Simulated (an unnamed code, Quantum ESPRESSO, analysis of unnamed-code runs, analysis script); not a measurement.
Records of electronic-structure calculations.

**V_N in AlN (P6_3mc): levels and formation energies (Quantum ESPRESSO)**

The cell holds 71 atoms: 36 Al and 35 N. Cell: a = 9.345 Å, b = 9.345 Å, c = 9.978 Å, α = 90.0°, β = 90.0°, γ = 120.0°. It derives from AlN (space group P6_3mc). Nearest the centre at fractional (0.556, 0.444, 0.440): Al34 at 1.84 Å, Al26 at 1.85 Å, Al33 at 1.88 Å, Al57 at 1.88 Å, N32 at 3.00 Å, N59 at 3.02 Å, N35 at 3.04 Å, N58 at 3.06 Å.

- method: Quantum ESPRESSO plane-wave DFT, PBEsol, GBRV 1.5 PBEsol potentials; relaxation of all atoms of a defect supercell (and 2 further levels or steps)
- program: Quantum ESPRESSO 7.5 and analysis script
- settings of one run: k points one point (1/4, 1/4, 1/4), cutoff 544.228 eV, 146 bands, potential files Al: al_pbesol_v1.uspp.F.UPF, N: n_pbesol_v1.2.uspp.F.UPF, valence Al: 3.0, N: 5.0 e, potential kinds Al: us, N: us, pp set GBRV 1.5 PBEsol, ecut scale 0.9, cell from relaxed with Quantum ESPRESSO at this level in an earlier run
- cost: 5 runs, 9.1 min in all on 4 MPI ranks of Intel Xeon Platinum 8488C (Sapphire Rapids), shared host (the runs of this entry)
- notes: The program’s warnings: SCF correction compared to forces is large, negative rho and the system is metallic, specify occupations. Keep in mind: one k-point off the zone centre stands for the whole zone; the host was not tested for a distortion of lower energy; PBEsol makes the gap too small and tends to spread out bound carriers.
- gap of the host: 4.08 eV
- level (plus 1/0): 3.18 eV above the valence top
- level (0/minus 1): 3.65 eV above the valence top
- formation energy at charge plus 3, Fermi level at the valence top, the exchanged atoms from their elements: 2.71 eV
- formation energy at charge plus 2, Fermi level at the valence top, the exchanged atoms from their elements: 2.80 eV
- formation energy at charge plus 1, Fermi level at the valence top, the exchanged atoms from their elements: 2.95 eV
- formation energy at charge 0, Fermi level at the valence top, the exchanged atoms from their elements: 6.14 eV
- formation energy at charge minus 1, Fermi level at the valence top, the exchanged atoms from their elements: 9.79 eV

With Quantum ESPRESSO, V_N has (+1/0) at 3.18 and (0/−1) at 3.65 eV above the valence top and, in doubt (see the remarks), (+3/+2) at 0.08 and (+2/+1) at 0.16 eV, in a gap of 4.08 eV (charges −1 to +3 were run). The largest correction, 1.446 eV at charge +3, is 2.348 eV from the point charge and -0.902 eV from the shift.

[Hosts, paths, dates, database ids (printed as entryN), source tags and the programs' standing remarks are cut or masked in the printed files.]
